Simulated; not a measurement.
# N_i (7-fold void) (−1) in a 120-atom cell of Be3N2 (P6_3/mmc)

Wanted: the geometry of N_i (7-fold void) at charge −1 in Be3N2 (P6_3/mmc), and the states that it brings. We take a cell of 120 host atoms with 1 N put in.

Method: plane-wave PAW DFT, PBEsol; relaxation and single points of a defect supercell at fixed charge in a uniform background.

### Step 1. Starting point

The cell holds 121 atoms: 72 Be and 49 N. Cell: a = 9.829 Å, b = 9.829 Å, c = 9.710 Å, α = 90.0°, β = 90.0°, γ = 120.0°. It derives from Be3N2 (space group P6_3/mmc). Nearest the centre at fractional (0.500, 0.667, 0.090): N121 at 0.00 Å, Be97 at 1.64 Å, Be91 at 1.64 Å, Be92 at 1.64 Å, Be33 at 1.64 Å, N51 at 1.86 Å, N110 at 1.86 Å, N109 at 1.86 Å. The cell carries charge −1.

Screening for the image-charge correction: ε∞ = (4.54, 4.54, 5.47), ε0 = (11.71, 11.71, 32.82), from a response run on this crystal (DFPT, PBEsol) at that run's own cell.

The cell's shortest repeat is 9.7 Å.

### Step 2. Geometry, PBEsol

Each atom starts 0.05 Å or so off its site in a random direction: a symmetric start keeps its symmetry, and would miss off-centre moves and Jahn–Teller distortions. Forces are taken at one point at (¼, ¼, ¼). The cell holds 1 electron more than the neutral one, with a uniform background that keeps it neutral on the whole.

A first try with fixed occupations did not converge (60 cycles in all, 34 s). This run has a Fermi–Dirac width of 0.01 eV.

The input, qm1.relax_smeared/input.yaml:

```yaml
crystal:
  lattice:
    - [8.51188336, 4.91433815, 0.0]
    - [-8.51188336, 4.91433815, 0.0]
    - [0.0, 0.0, 9.71005664]
  atoms:
    - { symbol: Be, position: [0.0, 0.33333333, 0.07824696] }
    - { symbol: Be, position: [0.16666667, 0.16666667, 0.07824696] }
    - { symbol: Be, position: [0.33333333, 0.0, 0.07824696] }
    - { symbol: Be, position: [0.0, 0.16666667, 0.57824696] }
    - { symbol: Be, position: [0.16666667, 0.0, 0.57824696] }
    - { symbol: Be, position: [0.33333333, 0.33333333, 0.57824696] }
    - { symbol: Be, position: [0.0, 0.16666667, 0.92175304] }
    - { symbol: Be, position: [0.16666667, 0.0, 0.92175304] }
    - { symbol: Be, position: [0.33333333, 0.33333333, 0.92175304] }
    - { symbol: Be, position: [0.0, 0.33333333, 0.42175304] }
    - { symbol: Be, position: [0.16666667, 0.16666667, 0.42175304] }
    - { symbol: Be, position: [0.33333333, 0.0, 0.42175304] }
    - { symbol: Be, position: [0.0, 0.0, 0.25] }
    - { symbol: Be, position: [0.16666667, 0.33333333, 0.25] }
    - { symbol: Be, position: [0.33333333, 0.16666667, 0.25] }
    - { symbol: Be, position: [0.0, 0.0, 0.75] }
    - { symbol: Be, position: [0.16666667, 0.33333333, 0.75] }
    - { symbol: Be, position: [0.33333333, 0.16666667, 0.75] }
    - { symbol: "N", position: [0.0, 0.0, 0.0] }
    - { symbol: "N", position: [0.16666667, 0.33333333, 0.0] }
    - { symbol: "N", position: [0.33333333, 0.16666667, 0.0] }
    - { symbol: "N", position: [0.0, 0.0, 0.5] }
    - { symbol: "N", position: [0.16666667, 0.33333333, 0.5] }
    - { symbol: "N", position: [0.33333333, 0.16666667, 0.5] }
    - { symbol: "N", position: [0.0, 0.33333333, 0.25] }
    - { symbol: "N", position: [0.16666667, 0.16666667, 0.25] }
    - { symbol: "N", position: [0.33333333, 0.0, 0.25] }
    - { symbol: "N", position: [0.0, 0.16666667, 0.75] }
    - { symbol: "N", position: [0.16666667, 0.0, 0.75] }
    - { symbol: "N", position: [0.33333333, 0.33333333, 0.75] }
    - { symbol: Be, position: [0.0, 0.83333333, 0.07824696] }
    - { symbol: Be, position: [0.16666667, 0.66666667, 0.07824696] }
    - { symbol: Be, position: [0.33333333, 0.5, 0.07824696] }
    - { symbol: Be, position: [0.0, 0.66666667, 0.57824696] }
    - { symbol: Be, position: [0.16666667, 0.5, 0.57824696] }
    - { symbol: Be, position: [0.33333333, 0.83333333, 0.57824696] }
    - { symbol: Be, position: [0.0, 0.66666667, 0.92175304] }
    - { symbol: Be, position: [0.16666667, 0.5, 0.92175304] }
    - { symbol: Be, position: [0.33333333, 0.83333333, 0.92175304] }
    - { symbol: Be, position: [0.0, 0.83333333, 0.42175304] }
    - { symbol: Be, position: [0.16666667, 0.66666667, 0.42175304] }
    - { symbol: Be, position: [0.33333333, 0.5, 0.42175304] }
    - { symbol: Be, position: [0.0, 0.5, 0.25] }
    - { symbol: Be, position: [0.16666667, 0.83333333, 0.25] }
    - { symbol: Be, position: [0.33333333, 0.66666667, 0.25] }
    - { symbol: Be, position: [0.0, 0.5, 0.75] }
    - { symbol: Be, position: [0.16666667, 0.83333333, 0.75] }
    - { symbol: Be, position: [0.33333333, 0.66666667, 0.75] }
    - { symbol: "N", position: [0.0, 0.5, 0.0] }
    - { symbol: "N", position: [0.16666667, 0.83333333, 0.0] }
    - { symbol: "N", position: [0.33333333, 0.66666667, 0.0] }
    - { symbol: "N", position: [0.0, 0.5, 0.5] }
    - { symbol: "N", position: [0.16666667, 0.83333333, 0.5] }
    - { symbol: "N", position: [0.33333333, 0.66666667, 0.5] }
    - { symbol: "N", position: [0.0, 0.83333333, 0.25] }
    - { symbol: "N", position: [0.16666667, 0.66666667, 0.25] }
    - { symbol: "N", position: [0.33333333, 0.5, 0.25] }
    - { symbol: "N", position: [0.0, 0.66666667, 0.75] }
    - { symbol: "N", position: [0.16666667, 0.5, 0.75] }
    - { symbol: "N", position: [0.33333333, 0.83333333, 0.75] }
    - { symbol: Be, position: [0.5, 0.33333333, 0.07824696] }
    - { symbol: Be, position: [0.66666667, 0.16666667, 0.07824696] }
    - { symbol: Be, position: [0.83333333, 0.0, 0.07824696] }
    - { symbol: Be, position: [0.5, 0.16666667, 0.57824696] }
    - { symbol: Be, position: [0.66666667, 0.0, 0.57824696] }
    - { symbol: Be, position: [0.83333333, 0.33333333, 0.57824696] }
    - { symbol: Be, position: [0.5, 0.16666667, 0.92175304] }
    - { symbol: Be, position: [0.66666667, 0.0, 0.92175304] }
    - { symbol: Be, position: [0.83333333, 0.33333333, 0.92175304] }
    - { symbol: Be, position: [0.5, 0.33333333, 0.42175304] }
    - { symbol: Be, position: [0.66666667, 0.16666667, 0.42175304] }
    - { symbol: Be, position: [0.83333333, 0.0, 0.42175304] }
    - { symbol: Be, position: [0.5, 0.0, 0.25] }
    - { symbol: Be, position: [0.66666667, 0.33333333, 0.25] }
    - { symbol: Be, position: [0.83333333, 0.16666667, 0.25] }
    - { symbol: Be, position: [0.5, 0.0, 0.75] }
    - { symbol: Be, position: [0.66666667, 0.33333333, 0.75] }
    - { symbol: Be, position: [0.83333333, 0.16666667, 0.75] }
    - { symbol: "N", position: [0.5, 0.0, 0.0] }
    - { symbol: "N", position: [0.66666667, 0.33333333, 0.0] }
    - { symbol: "N", position: [0.83333333, 0.16666667, 0.0] }
    - { symbol: "N", position: [0.5, 0.0, 0.5] }
    - { symbol: "N", position: [0.66666667, 0.33333333, 0.5] }
    - { symbol: "N", position: [0.83333333, 0.16666667, 0.5] }
    - { symbol: "N", position: [0.5, 0.33333333, 0.25] }
    - { symbol: "N", position: [0.66666667, 0.16666667, 0.25] }
    - { symbol: "N", position: [0.83333333, 0.0, 0.25] }
    - { symbol: "N", position: [0.5, 0.16666667, 0.75] }
    - { symbol: "N", position: [0.66666667, 0.0, 0.75] }
    - { symbol: "N", position: [0.83333333, 0.33333333, 0.75] }
    - { symbol: Be, position: [0.5, 0.83333333, 0.07824696] }
    - { symbol: Be, position: [0.66666667, 0.66666667, 0.07824696] }
    - { symbol: Be, position: [0.83333333, 0.5, 0.07824696] }
    - { symbol: Be, position: [0.5, 0.66666667, 0.57824696] }
    - { symbol: Be, position: [0.66666667, 0.5, 0.57824696] }
    - { symbol: Be, position: [0.83333333, 0.83333333, 0.57824696] }
    - { symbol: Be, position: [0.5, 0.66666667, 0.92175304] }
    - { symbol: Be, position: [0.66666667, 0.5, 0.92175304] }
    - { symbol: Be, position: [0.83333333, 0.83333333, 0.92175304] }
    - { symbol: Be, position: [0.5, 0.83333333, 0.42175304] }
    - { symbol: Be, position: [0.66666667, 0.66666667, 0.42175304] }
    - { symbol: Be, position: [0.83333333, 0.5, 0.42175304] }
    - { symbol: Be, position: [0.5, 0.5, 0.25] }
    - { symbol: Be, position: [0.66666667, 0.83333333, 0.25] }
    - { symbol: Be, position: [0.83333333, 0.66666667, 0.25] }
    - { symbol: Be, position: [0.5, 0.5, 0.75] }
    - { symbol: Be, position: [0.66666667, 0.83333333, 0.75] }
    - { symbol: Be, position: [0.83333333, 0.66666667, 0.75] }
    - { symbol: "N", position: [0.5, 0.5, 0.0] }
    - { symbol: "N", position: [0.66666667, 0.83333333, 0.0] }
    - { symbol: "N", position: [0.83333333, 0.66666667, 0.0] }
    - { symbol: "N", position: [0.5, 0.5, 0.5] }
    - { symbol: "N", position: [0.66666667, 0.83333333, 0.5] }
    - { symbol: "N", position: [0.83333333, 0.66666667, 0.5] }
    - { symbol: "N", position: [0.5, 0.83333333, 0.25] }
    - { symbol: "N", position: [0.66666667, 0.66666667, 0.25] }
    - { symbol: "N", position: [0.83333333, 0.5, 0.25] }
    - { symbol: "N", position: [0.5, 0.66666667, 0.75] }
    - { symbol: "N", position: [0.66666667, 0.5, 0.75] }
    - { symbol: "N", position: [0.83333333, 0.83333333, 0.75] }
    - { symbol: "N", position: [0.5, 0.666667, 0.09025] }
  host:
    repeats: [2, 2, 1]
    atoms:
      - { symbol: Be, position: [0.0, 0.66666667, 0.07824696] }
      - { symbol: Be, position: [0.33333333, 0.33333333, 0.07824696] }
      # ... 28 more atoms of the perfect host
total_charge: -1
basis:
  ecutwfc: 420
  xc_grid: 2
hamiltonian:
  xc: pbesol
kpoints:
  mp_grid: { grid: [1, 1, 1], shift: [0.25, 0.25, 0.25] }
scf:
  occupations: { method: fermi_dirac, width: 0.01 }
  max_iter: 60
output:
  forces: true
  charged_corrections:
    epsilon: [4.54, 4.54, 5.47]
    static_epsilon: [11.71, 11.71, 32.82]
    defect_position: [0.5, 0.666667, 0.09025]
relax:
  f_tol: 0.02
  max_steps: 80
  random_displacement: { amplitude: 0.05, seed: 106 }
checkpoint:
  write: "../qm1.relax_smeared.run"
  compress: false
  write_wavefunctions: true
  write_every: 100000
```

Command:

```
dft run input.yaml --threads 4 --pin off --max-ram 7536MiB --backend cpu --events-out ev --progress --plain --runs-dir out
```

Numbers of over 12 decimals in the logs are rounded to 6 here.

Output:

```text
[... repeated set-up lines and file paths are left out, and long positions are rounded to six places ...]
Engine: dft, aarch64-unknown-linux-gnu
Pseudopotentials: kind: paw
Pseudopotential: Be, paw, valence charge 2, recommended cutoff 420 eV (normal), Be.paw
Pseudopotential: N, paw, valence charge 5, recommended cutoff 420 eV (normal), N.paw
Functional definition: PBEsol
  exchange = pbesol_x
  correlation = pbesol_c
Crystal: 121 atoms, lattice volume = 812.349 Å³
Basis set: ecut = 420 eV, 15933 PW (Γ), exchange–correlation on 144×144×144 points (8 copies of the dense FFT grid, shifted against one another)
Bands: 316, of which v1, the nominal top of the filled ones, is band 195 counted from 1 (194 counted from 0)
Symmetry: 1 space group operations
k-points: 1
Non-local potential: Be, projectors of the file, l = 0: 2, l = 1: 2, l = 2: 1
Non-local potential: N, projectors of the file, l = 0: 2, l = 1: 2, l = 2: 1
PAW form: soft (Blöchl's): semilocal exchange-correlation on the pseudo side does not see the compensation charge
PAW frozen core: Be, regenerated for the run's functional, and the local potential with it (the file was generated under x = pbe(κ = 0.804, μ = 0.219515), c = pbe(β = 0.066725))
PAW frozen core: N, regenerated for the run's functional, and the local potential with it (the file was generated under x = pbe(κ = 0.804, μ = 0.219515), c = pbe(β = 0.066725))
PAW one-centre angular grid: Be, 110 points (default); XC on 64 Gauss nodes
PAW one-centre angular grid: N, 110 points (default); XC on 64 Gauss nodes
Initial density: superposition of atomic densities (neutral atoms scaled as one to the charged cell's electrons: chi_scale 0, normalization atom), corrected by the library's trained network
Initial wavefunctions: pseudopotential atomic-orbital guess
Functional: x = pbesol(κ = 0.804, μ = 0.123457), c = pbesol(β = 0.046)
SCF iter   1: F=—  HF=-25161.159858 eV  |F-HF|=—  |Δ(HF+E_count)|=         —  Δρ=2.06e-2  dr2=4.15e0  ethr=1.77e-3  ⟨swp⟩=8.0  Hψ=1630  notcnv=0  defer=102
preconditioner: auto → Resta (q_TF=auto, 2.414 Å⁻¹)  ε∞=4.0  [insulator: Δε(μ)=0.251 eV  Ē_g=14.849 eV  σ=0.010 eV  W_gap=1.00  n_scr=198 (ndim 8)  ℏωp=25.7 eV  f_vac=0.000  D(μ)=0.00/eV (n_scr^D=0)  ε∞_Penn≈4.0]
SCF iter   2: F=—  HF=-25160.354967 eV  |F-HF|=—  |Δ(HF+E_count)|=   8.05e-1  Δρ=9.30e-3  dr2=9.53e-1  ethr=1.07e-3  ⟨swp⟩=2.0  Hψ=376  notcnv=0  defer=111
SCF iter   3: F=—  HF=-25160.327670 eV  |F-HF|=—  |Δ(HF+E_count)|=   2.73e-2  Δρ=2.32e-2  dr2=1.72e0  ethr=2.44e-4  ⟨swp⟩=2.0  Hψ=569  notcnv=0  defer=111
SCF iter   4: F=—  HF=-25160.166696 eV  |F-HF|=—  |Δ(HF+E_count)|=   1.61e-1  Δρ=3.14e-3  dr2=1.12e-1  ethr=2.44e-4  ⟨swp⟩=2.0  Hψ=401  notcnv=0  defer=111
SCF iter   5: F=—  HF=-25160.161697 eV  |F-HF|=—  |Δ(HF+E_count)|=   5.00e-3  Δρ=1.01e-2  dr2=4.74e-1  ethr=2.87e-5  ⟨swp⟩=2.0  Hψ=219  notcnv=0  defer=111  recentre
SCF iter   6: F=—  HF=-25160.161664 eV  |F-HF|=—  |Δ(HF+E_count)|=   3.32e-5  Δρ=6.65e-3  dr2=1.77e-1  ethr=2.87e-5  ⟨swp⟩=2.0  Hψ=410  notcnv=0  defer=111
SCF iter   7: F=—  HF=-25160.148810 eV  |F-HF|=—  |Δ(HF+E_count)|=   1.29e-2  Δρ=4.05e-3  dr2=6.72e-2  ethr=2.87e-5  ⟨swp⟩=2.0  Hψ=207  notcnv=0  defer=111
SCF iter   8: F=—  HF=-25160.145481 eV  |F-HF|=—  |Δ(HF+E_count)|=   3.33e-3  Δρ=2.09e-3  dr2=2.09e-2  ethr=1.72e-5  ⟨swp⟩=1.0  Hψ=364  notcnv=0  defer=111
SCF iter   9: F=—  HF=-25160.145802 eV  |F-HF|=—  |Δ(HF+E_count)|=   3.21e-4  Δρ=2.83e-3  dr2=2.86e-2  ethr=5.37e-6  ⟨swp⟩=2.0  Hψ=206  notcnv=0  defer=111
SCF iter  10: F=—  HF=-25160.145379 eV  |F-HF|=—  |Δ(HF+E_count)|=   4.23e-4  Δρ=1.66e-3  dr2=1.04e-2  ethr=5.37e-6  ⟨swp⟩=2.0  Hψ=206  notcnv=0  defer=111
SCF iter  11: F=—  HF=-25160.145055 eV  |F-HF|=—  |Δ(HF+E_count)|=   3.24e-4  Δρ=1.40e-3  dr2=7.00e-3  ethr=2.66e-6  ⟨swp⟩=1.0  Hψ=205  notcnv=0  defer=111
SCF iter  12: F=—  HF=-25160.144641 eV  |F-HF|=—  |Δ(HF+E_count)|=   4.14e-4  Δρ=3.61e-4  dr2=5.29e-4  ethr=1.80e-6  ⟨swp⟩=1.0  Hψ=205  notcnv=0  defer=111
SCF iter  13: F=—  HF=-25160.144609 eV  |F-HF|=—  |Δ(HF+E_count)|=   3.16e-5  Δρ=9.82e-5  dr2=3.83e-5  ethr=1.36e-7  ⟨swp⟩=1.0  Hψ=205  notcnv=0  defer=111
SCF iter  14: F=-25160.144602 eV  HF=-25160.144608 eV  |F-HF|=5.30e-6  |Δ(HF+E_count)|=   1.50e-6  Δρ=4.23e-5  dr2=7.61e-6  ethr=2.56e-9  ⟨swp⟩=2.0  Hψ=720  notcnv=0
SCF 1 converged in 14 iterations: F = -25160.144602 eV  dr2 = 7.61e-6
  greatest PAW one-centre occupation: 0.862 electrons in one spin orbital (limit 2), on the N atom at site 120 (counted from 0), in its partial waves of l = 0
relax step   1: F+E_penalty+E_count = -25160.14460230 eV  Δ(F+E_penalty+E_count) = +0.000e0 eV  max|allowed force component| = 6.122e0 eV/Å  Δτ_max = 0.0000 Å  (14 SCF iters, dr2 threshold 1.00e-5 eV, accepted)
[...]
relax step   2: F+E_penalty+E_count = -25164.48319102 eV  Δ(F+E_penalty+E_count) = -4.339e0 eV  max|allowed force component| = 5.273e0 eV/Å  Δτ_max = 0.1541 Å  (9 SCF iters, dr2 threshold 1.00e-4 eV, accepted)
relax step   3: F+E_penalty+E_count = -25167.24942976 eV  Δ(F+E_penalty+E_count) = -2.766e0 eV  max|allowed force component| = 4.041e0 eV/Å  Δτ_max = 0.1988 Å  (6 SCF iters, dr2 threshold 1.00e-4 eV, accepted)
relax step   4: F+E_penalty+E_count = -25168.46065967 eV  Δ(F+E_penalty+E_count) = -1.211e0 eV  max|allowed force component| = 4.117e0 eV/Å  Δτ_max = 0.1953 Å  (6 SCF iters, dr2 threshold 1.00e-4 eV, accepted)
relax step   5: F+E_penalty+E_count = -25169.81999246 eV  Δ(F+E_penalty+E_count) = -1.359e0 eV  max|allowed force component| = 4.395e0 eV/Å  Δτ_max = 0.2000 Å  (6 SCF iters, dr2 threshold 1.00e-4 eV, accepted)
relax step   6: F+E_penalty+E_count = -25171.04393268 eV  Δ(F+E_penalty+E_count) = -1.224e0 eV  max|allowed force component| = 3.165e0 eV/Å  Δτ_max = 0.1944 Å  (6 SCF iters, dr2 threshold 1.00e-4 eV, accepted)
relax step   7: F+E_penalty+E_count = -25172.13950046 eV  Δ(F+E_penalty+E_count) = -1.096e0 eV  max|allowed force component| = 1.763e0 eV/Å  Δτ_max = 0.2000 Å  (6 SCF iters, dr2 threshold 1.00e-4 eV, accepted)
relax step   8: F+E_penalty+E_count = -25172.61874248 eV  Δ(F+E_penalty+E_count) = -4.792e-1 eV  max|allowed force component| = 1.595e0 eV/Å  Δτ_max = 0.2000 Å  (6 SCF iters, dr2 threshold 1.00e-4 eV, accepted)
relax step   9: F+E_penalty+E_count = -25172.68670466 eV  Δ(F+E_penalty+E_count) = -6.796e-2 eV  max|allowed force component| = 1.053e-1 eV/Å  Δτ_max = 0.0578 Å  (6 SCF iters, dr2 threshold 1.00e-4 eV, accepted)
relax step  10: F+E_penalty+E_count = -25172.69246639 eV  Δ(F+E_penalty+E_count) = -5.762e-3 eV  max|allowed force component| = 3.225e-2 eV/Å  Δτ_max = 0.0310 Å  (6 SCF iters, dr2 threshold 6.93e-7 eV, accepted)
[...]
relax step  11: F+E_penalty+E_count = -25172.69279597 eV  Δ(F+E_penalty+E_count) = -3.296e-4 eV  max|allowed force component| = 6.354e-3 eV/Å  Δτ_max = 0.0046 Å  (6 SCF iters, accepted)
NSCF: frozen V_eff on 1 k-points
the band table was solved once a step of the walk had ended and its energy, with any forces and stress, was formed, with the checks that follow a solve (1501 applications of the Hamiltonian). They found nothing against the state; [...]
SCF converged after 6 iterations
Free energy (F): -25172.692796 eV
Harris-Foulkes:  -25172.692796 eV  (|F-HF|=2.18e-10)
Internal energy: -25172.692796 eV  (E = F + TS)
E sigma→0 (E₀):  -25172.692796 eV
Fermi energy:    10.475646 eV
--- Per-component energies (eV) ---
  E_band       = 712.691707
  E_kinetic    = 8153.118528
  E_local      = -9997.251196  (includes V_loc(G=0)·N_el)
  E_nonlocal   = 2575.007395
  E_hartree    = 3191.304853
  E_xc         = -4414.413358
  E_vxc        = -5334.554299  (∫ρ·V_xc dr)
  E_paw        = -10148.310195  (= ΣΔE_a)
  E_vpaw       = -1066.243359  (= ΣTr[D̂ρ^β])
  E_aug_tail   = 0.004749  (compensation charges beyond the density's cutoff)
  E_ewald      = -14534.216668
  E_core_change = 2.063098  (= ΣΔE_core)
  E_smearing   = -0.000000  (= −TS)
  E_closure    = -0.000000  (closes the sum)
  E_deformation_potential = -18.821189  (in the stress; not in F)
  Σ components = -25172.692796   (vs F -25172.692796, Δ=0.00e0)
--- Forces (eV/Å), atoms counted from 1 ---
  atom   1  Be    -0.00124373     0.00273680     0.00004523
  atom   2  Be     0.00119995     0.00183957    -0.00021346
  [... 30 atoms left out ...]
  atom  33  Be    -0.00045436    -0.00047188     0.00059231
  [... 11 atoms left out ...]
  atom  45  Be    -0.00054694     0.00052120    -0.00157691
  [... 5 atoms left out ...]
  atom  51  N      0.00152445     0.00211669     0.00309604
  [... 39 atoms left out ...]
  atom  91  Be    -0.00287946    -0.00150988     0.00078684
  atom  92  Be     0.00224471    -0.00122491     0.00088985
  [... 4 atoms left out ...]
  atom  97  Be     0.00005568    -0.00357712     0.00097954
  [... 11 atoms left out ...]
  atom 109  N     -0.00108985     0.00157213     0.00199269
  atom 110  N     -0.00005289     0.00272862     0.00283082
  [... 4 atoms left out ...]
  atom 115  N      0.00126457     0.00188558    -0.00233375
  [... 5 atoms left out ...]
  atom 121  N      0.00024727    -0.00144444    -0.00322908
  max |Σ_I F_I| component: 7.31e-5 eV/Å
--- Charged-cell corrections in eV (Makov–Payne, q = -1.000 e, ε = [11.710, 11.710, 32.820]) ---
  F (periodic)     = -25172.692796  (uncorrected; the corrections below are reported, never added to it)
  E_corr1          = +0.124288  (monopole, q²α_M/2ε̄L, of the cell on which ε is isotropic)
  F Makov-Payne    = -25172.568508  (F + E_corr1; no measured alignment; for a localised charge, not one spread in a band: unchecked)
  no potential alignment in this run, which stands beside a crystal: run the host's input off dft write-host-input, and read the two finished runs by dft place-levels (neither reads a slab, a wire or a sheet, whose cell leaves a vacuum)
--- Band table (eV) ---
  k-point 0: bands = ["-9.9409", "-8.1484", "-7.9045", "-7.8596", [... 308 left out ...] "19.6101", "19.6686", "19.7169", "19.7514"]
--- Relaxed structure (11 steps of the walk, 11 accepted, 0 SCFs on fresh bases) ---
  F+E_penalty+E_count = -25172.69279597 eV   max|allowed force component| = 6.354e-3 eV/Å
  atoms:
    - { symbol: Be, position: [-0.001317, 0.335324, 0.079415] }
    - { symbol: Be, position: [0.168869, 0.165269, 0.079418] }
    [... 30 atoms left out ...]
    - { symbol: Be, position: [0.323249, 0.489822, 0.083004] }
    [... 11 atoms left out ...]
    - { symbol: Be, position: [0.326743, 0.661799, 0.260972] }
    [... 5 atoms left out ...]
    - { symbol: N, position: [0.316055, 0.656484, 0.000826] }
    [... 39 atoms left out ...]
    - { symbol: Be, position: [0.476394, 0.820357, 0.087402] }
    - { symbol: Be, position: [0.653967, 0.642985, 0.087405] }
    [... 4 atoms left out ...]
    - { symbol: Be, position: [0.481513, 0.647975, 0.935413] }
    [... 11 atoms left out ...]
    - { symbol: N, position: [0.489945, 0.482576, 0.000979] }
    - { symbol: N, position: [0.721958, 0.888530, -0.044655] }
    [... 4 atoms left out ...]
    - { symbol: N, position: [0.489476, 0.828437, 0.257992] }
    [... 5 atoms left out ...]
    - { symbol: N, position: [0.608340, 0.774843, 0.046683] }
```

Run time: 2.1 min. Hardware: 4 threads of Arm Neoverse V2, shared host; peak memory 1.7 GiB.

(Continued in part 2 of 2.)

[Logs are printed without paths, hosts, clocks, repeated set-up lines and the standing remarks that a program may print on its own settings, such as how far it seeks lower states.]

[Hosts, paths, dates, database ids (printed as entryN), source tags and the programs' standing remarks are cut or masked in the printed files.]

[A defect's name tells the site on which it was built; relaxed atoms can leave that site.]

[For some hosts the program warned that the k-mesh of the response run may be too coarse for force constants and the static dielectric constant; such warnings are not shown here.]
